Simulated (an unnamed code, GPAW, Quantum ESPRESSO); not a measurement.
# Bands by layer and vacuum level of monolayer H-TaSe2

Aim: the bands that angle-resolved photoemission would see on monolayer H-TaSe2, and the vacuum level. The plain 1×1 cell leaves out the charge-density wave that the real sheet forms. Spin–orbit coupling is left out of the bands unless a step names it.

From the literature, measured:
- Band energy, second non-dispersive CDW state, below Fermi level: 0.9 eV (ARPES; MBE monolayer on bilayer graphene; Weak non-dispersive feature seen near graphene K point, overlapping graphene pi bands; charge-density-wave phase on a substrate.). “Controlling structure and interfacial interaction of monolayer TaSe2 on bilayer graphene”, 2024, arxiv:2407.19207.
- Band energy, upper non-dispersive band, below Fermi level: 0.3 eV (ARPES; MBE-grown monolayer on bilayer graphene; 10 K; Weak non-dispersive state, seen in the graphene K-point spectrum and overlapping graphene pi bands; charge density wave phase). “Controlling structure and interfacial interaction of monolayer TaSe2 on bilayer graphene”, 2024, pmc:11018566.

Calculated with the unnamed code, Quantum ESPRESSO 7.5 and GPAW 26.7.0; DFT, LDA, plane-wave PAW, default files, scalar-relativistic, in the first sound run; inputs show where later runs differ.

## Step 1: The starting structure

Symmetry: R3m, No. 160, trigonal system. Conventional cell: a = 3.472 Å, b = 3.472 Å, c = 20.218 Å, α = 90.00°, β = 90.00°, γ = 120.00°. Nearest to Ta lie 6 Se at 2.60 to 2.61 Å. Nearest to Se lie 3 Ta at 2.61 Å. Nearest to Se lie 3 Ta at 2.60 Å. Farther neighbours and most contacts between anions are not listed.

## Step 2: The crystal that the slab is cut from

The crystal itself, as given and without relaxation, is the reference for what the surface changes.

input.yaml

```yaml
crystal:
  lattice:
    - [1.7359040624, 1.0022246777, 6.73926787]
    - [-1.7359040624, 1.0022246777, 6.73926787]
    - [0.0, -2.0044493554, 6.73926787]
  atoms:
    - { symbol: Ta, position: [0.99993793, 0.99993793, 0.99993793] }
    - { symbol: Se, position: [0.58417106, 0.58417106, 0.58417106] }
    - { symbol: Se, position: [0.74889101, 0.74889101, 0.74889101] }
kpoints:
  mp_grid: { grid: [14, 14, 14] }
scf:
  occupations: { method: fermi_dirac, width: 0.05 }
  n_extra_bands: 12
hamiltonian:
  xc: lda
  pseudopotentials: { kind: paw }
output:
  forces: true
  stress: true
  efg: { contact_densities: true }
  dos:
    projected: true
    de: 0.05
    e_range: [-30, 12]
    nscf_kmesh: { grid: [18, 18, 18] }
```

Started as:

```console
$ dft run input.yaml --threads 8 --pin off --max-ram 14336MiB --backend cpu --events-out ev --progress --plain --runs-dir out
```

Numbers of over 12 decimals in the logs are rounded to 6 here.

Output:

```text
basis.fft_grid_basis auto: the FFT boxes are laid along the combinations [[1, 0, -1], [0, 1, -1], [0, 0, 1]] of the cell's own vectors, 3.472, 3.472 and 7.031 Å long. The dense box has 24×24×48 points. Along the cell's own vectors, as sized, it would have 48×48×48, 4.00 times as many. Of the 6 symmetry operations that the crystal satisfies within crystal.symmetry.tolerance (time reversal apart; of a slab, those that  [...]
scf.n_extra_bands = 12 over 23 filled bands (N_el = 45.0): the run solves 35 bands
Ta: output.efg is read without spin–orbit coupling, which moves field gradients at and beside such atoms by some per cent and up to a factor of two; PAW files take it under magnetization.noncollinear and magnetization.spin_orbit
Engine: dft, aarch64-unknown-linux-gnu
Pseudopotentials: kind: paw
Pseudopotential: Ta, paw, valence charge 13, recommended cutoff 420 eV (normal), Ta.paw
Pseudopotential: Se, paw, valence charge 16, recommended cutoff 420 eV (normal), Se.paw
Functional definition: SPW92
  exchange = slater_x
  correlation = pw_c
Crystal: 3 atoms, lattice volume = 70.348 Å³
Basis set: ecut = 420 eV, 1373 PW (Γ), FFT grids on a1−a3, a2−a3, a3
Bands: 35, of which v1, the nominal top of the filled ones, is band 23 counted from 1 (22 counted from 0)
Symmetry: 6 space group operations
Space group: R3m (ITA 160), of the structure as read, at distance tolerance 4.1e-5 Å
k-points: 288 of 2744 (time reversal used)
Non-local potential: Ta, projectors of the file, l = 0: 3, l = 1: 2, l = 2: 2, l = 3: 1
Non-local potential: Se, projectors of the file, l = 0: 2, l = 1: 2, l = 2: 3, l = 3: 1
PAW form: soft (Blöchl's): semilocal exchange-correlation on the pseudo side does not see the compensation charge
PAW frozen core: Ta, regenerated for the run's functional, and the local potential with it (the file was generated under x = pbe(κ = 0.804, μ = 0.219515), c = pbe(β = 0.066725))
PAW frozen core: Se, regenerated for the run's functional, and the local potential with it (the file was generated under x = pbe(κ = 0.804, μ = 0.219515), c = pbe(β = 0.066725))
PAW one-centre angular grid: Ta, 590 points (default); XC on 64 Gauss nodes
PAW one-centre angular grid: Se, 590 points (default); XC on 64 Gauss nodes
Initial density: superposition of atomic densities (neutral atoms: chi_scale 0, normalization atom), corrected by the library's trained network
Initial wavefunctions: pseudopotential atomic-orbital guess
Functional: x = slater, c = lda
SCF iter   1: F=—  HF=-20451.551219 eV  |F-HF|=—  |Δ(HF+E_count)|=         —  Δρ=5.28e-3  dr2=7.97e-3  ethr=1.77e-3  ⟨swp⟩=5.8  Hψ=45292  notcnv=0  defer=147
preconditioner: auto → LDOS  [metal: Δε(μ)=0.020 eV  Ē_g=12.451 eV  σ=0.050 eV  W_gap=0.10  n_scr=22 (ndim 8)  ℏωp=18.3 eV  f_vac=0.103  D(μ)=2.58/eV (n_scr^D=22)  β→1.0]
SCF iter   2: F=—  HF=-20451.552442 eV  |F-HF|=—  |Δ(HF+E_count)|=   1.22e-3  Δρ=8.43e-4  dr2=6.29e-4  ethr=1.77e-5  ⟨swp⟩=2.2  Hψ=18449  notcnv=0  defer=864
SCF iter   3: F=—  HF=-20451.552341 eV  |F-HF|=—  |Δ(HF+E_count)|=   1.00e-4  Δρ=2.92e-4  dr2=4.22e-5  ethr=1.40e-6  ⟨swp⟩=2.1  Hψ=12875  notcnv=0  defer=864
SCF iter   4: F=—  HF=-20451.552338 eV  |F-HF|=—  |Δ(HF+E_count)|=   3.00e-6  Δρ=1.45e-4  dr2=1.46e-5  ethr=9.38e-8  ⟨swp⟩=2.0  Hψ=14271  notcnv=0  defer=864
SCF iter   5: F=—  HF=-20451.552330 eV  |F-HF|=—  |Δ(HF+E_count)|=   8.10e-6  Δρ=3.83e-5  dr2=8.08e-7  ethr=3.24e-8  ⟨swp⟩=2.0  Hψ=14238  notcnv=0  defer=864
SCF iter   6: F=-20451.552330 eV  HF=-20451.552330 eV  |F-HF|=1.75e-8  |Δ(HF+E_count)|=   4.57e-8  Δρ=1.07e-5  dr2=6.02e-8  ethr=2.22e-10  ⟨swp⟩=9.7  Hψ=53092  notcnv=0
SCF 1 converged in 6 iterations: F = -20451.552330 eV  dr2 = 6.02e-8
  greatest PAW one-centre occupation: 1.000 electrons in one spin orbital (limit 2), on the Ta atom at site 0 (counted from 0), in its partial waves of l = 0
NSCF: frozen V_eff on 580 k-points
SCF converged after 6 iterations
Free energy (F): -20451.552330 eV
Harris-Foulkes:  -20451.552330 eV  (|F-HF|=1.75e-8)
Internal energy: -20451.531182 eV  (E = F + TS)
E sigma→0 (E₀):  -20451.541756 eV
Entropy (-TS):   -0.021148 eV (-7.049 meV/atom)
Fermi energy:    9.752246 eV
--- Per-component energies (eV) ---
  E_band       = -935.424421
  E_kinetic    = 603.969250
  E_local      = -6069.355657  (includes V_loc(G=0)·N_el)
  E_nonlocal   = -1158.445566
  E_hartree    = 2890.353132
  E_xc         = -424.094122
  E_vxc        = -401.172553  (∫ρ·V_xc dr)
  E_paw        = -11802.686517  (= ΣΔE_a)
  E_vpaw       = 308.882822  (= ΣTr[D̂ρ^β])
  E_aug_tail   = -0.001031  (compensation charges beyond the density's cutoff)
  E_ewald      = -4495.964298
  E_core_change = 4.693627  (= ΣΔE_core)
  E_smearing   = -0.021148  (= −TS)
  E_closure    = -0.000000  (closes the sum)
  Σ components = -20451.552330   (vs F -20451.552330, Δ=0.00e0)
--- Forces (eV/Å), atoms counted from 1 ---
  atom   1  Ta     0.00000000     0.00000000    -0.00696602
  atom   2  Se     0.00000000     0.00000000     0.38299453
  atom   3  Se    -0.00000000     0.00000000    -0.37604399
  max |Σ_I F_I| component: 1.55e-5 eV/Å
--- Stress (GPa, compression-positive) ---
       -5.791062       0.000000      -0.000000
        0.000000      -5.791062       0.000000
       -0.000000      -0.000000      -4.729366
  P = ⅓ Tr σ = -5.4372 GPa (-54.372 kbar)
--- PAW observables at the nuclei: V_zz in 10²¹ V/m², potentials from the cell's mean, atoms counted from 1 ---
  atom   1  Ta V_zz =   -17.884370   η = 0.0000   by run symmetry: allowed
            electrostatic potential = -14487.797459 V   contact ρ = 8123650.056105 e/Å³
  atom   2  Se V_zz =    -6.761405   η = 0.0000   by run symmetry: allowed
            electrostatic potential = -4713.182592 V   contact ρ = 261628.921207 e/Å³
  atom   3  Se V_zz =    -6.897422   η = 0.0000   by run symmetry: allowed
            electrostatic potential = -4713.179296 V   contact ρ = 261628.848537 e/Å³
--- Band table (eV; the first three rows and the last of 288) ---
  k-point 0: bands = [... 19 lower, 8.8408, 8.8408, 9.3195, 10.1343, 12.8804, 12.8804, 13.0975, 13.0975, ... 8 higher]
  k-point 1: bands = [... 19 lower, 8.5297, 8.7202, 9.4099, 10.1406, 12.7331, 12.8252, 12.9958, 13.0553, ... 8 higher]
  k-point 2: bands = [... 19 lower, 8.0213, 8.4213, 9.3486, 10.0777, 12.2909, 12.8503, 12.8749, 13.3580, ... 8 higher]
  k-point 287: bands = [... 19 lower, 7.7800, 8.8748, 8.8748, 10.9079, 12.9472, 12.9472, 12.9969, 12.9969, ... 8 higher]
```

Elapsed: 36 s, on 8 threads of Arm Neoverse N1, shared host; peak memory 0.97 GiB.

In the SCF lines HF is the Harris–Foulkes energy and dr2 the Hartree energy of the density residual, in eV; the loop may stop once dr2 is under the threshold and the program's other checks hold. Hψ counts applications of the Hamiltonian.

This step gave:

```
free energy                                    : -20451.5523 eV
energy at zero smearing                        : -20451.5418 eV
smearing term TS                               : 0.02115 eV
Fermi energy                                   : 9.752 eV
symmetry operations                            : 6
pressure                                       : -5.437 GPa
zero of energy                                 : Fermi level
share of occupied states in no projected shell : 0.0105 of the occupied states in the window
DOS at the Fermi level                         : 2.726 states/eV/cell
```

Recipe: projected DOS times atomic cross section and asymmetry factor (linear light, 30° from the polarisation), occupied states only, Fermi edge at 20 K, a Lorentzian width of 0.1 eV growing by 0.05 eV per eV of binding energy, and a resolution of 0.35 eV. The files freeze Ta 4f, so the spectra stop above those lines. Curves are cut 10 eV under the photon energy, above any shell that the free atom's threshold puts out of reach, or at the lower edge of the window: 11.2 eV at 21.2 eV, 15.6 eV at 60 eV, 15.6 eV at 1486.7 eV and 15.6 eV at 5414.7 eV. Matrix elements of the solid and inelastic losses aren't modelled, nor non-dipole terms, which matter above 3 keV.

How the area divides among the shells (%):

```
shell  21.2 eV  60 eV  1486.7 eV  5414.7 eV
Ta 6s      0.0    0.4        1.0        2.3
Ta 5d     38.4   72.6       29.6       25.6
Se 4s      0.0   17.5       29.3       45.8
Se 4p     61.4    9.4       39.8       26.0
```

At this lattice the functional leaves a pressure of -5.4 GPa, which narrows the bands against the functional's own equilibrium. At the Fermi level the DOS is 2.73 states/eV a cell, and on the broadened curves Ta 5d holds 75 % of the total there.

(Part 1 of 9 ends here.)

[Logs are printed without paths, hosts, clocks, repeated set-up lines and the standing remarks that a program may print on its own settings, such as how far it seeks lower states.]

[Hosts, paths, dates, database ids (printed as entryN), source tags and the programs' standing remarks are cut or masked in the printed files.]

[Maps of the electrostatic potential energy from the unnamed code leave out the sawtooth potential of an applied field or a dipole correction, so their vacuum need not be flat; work functions include it.]
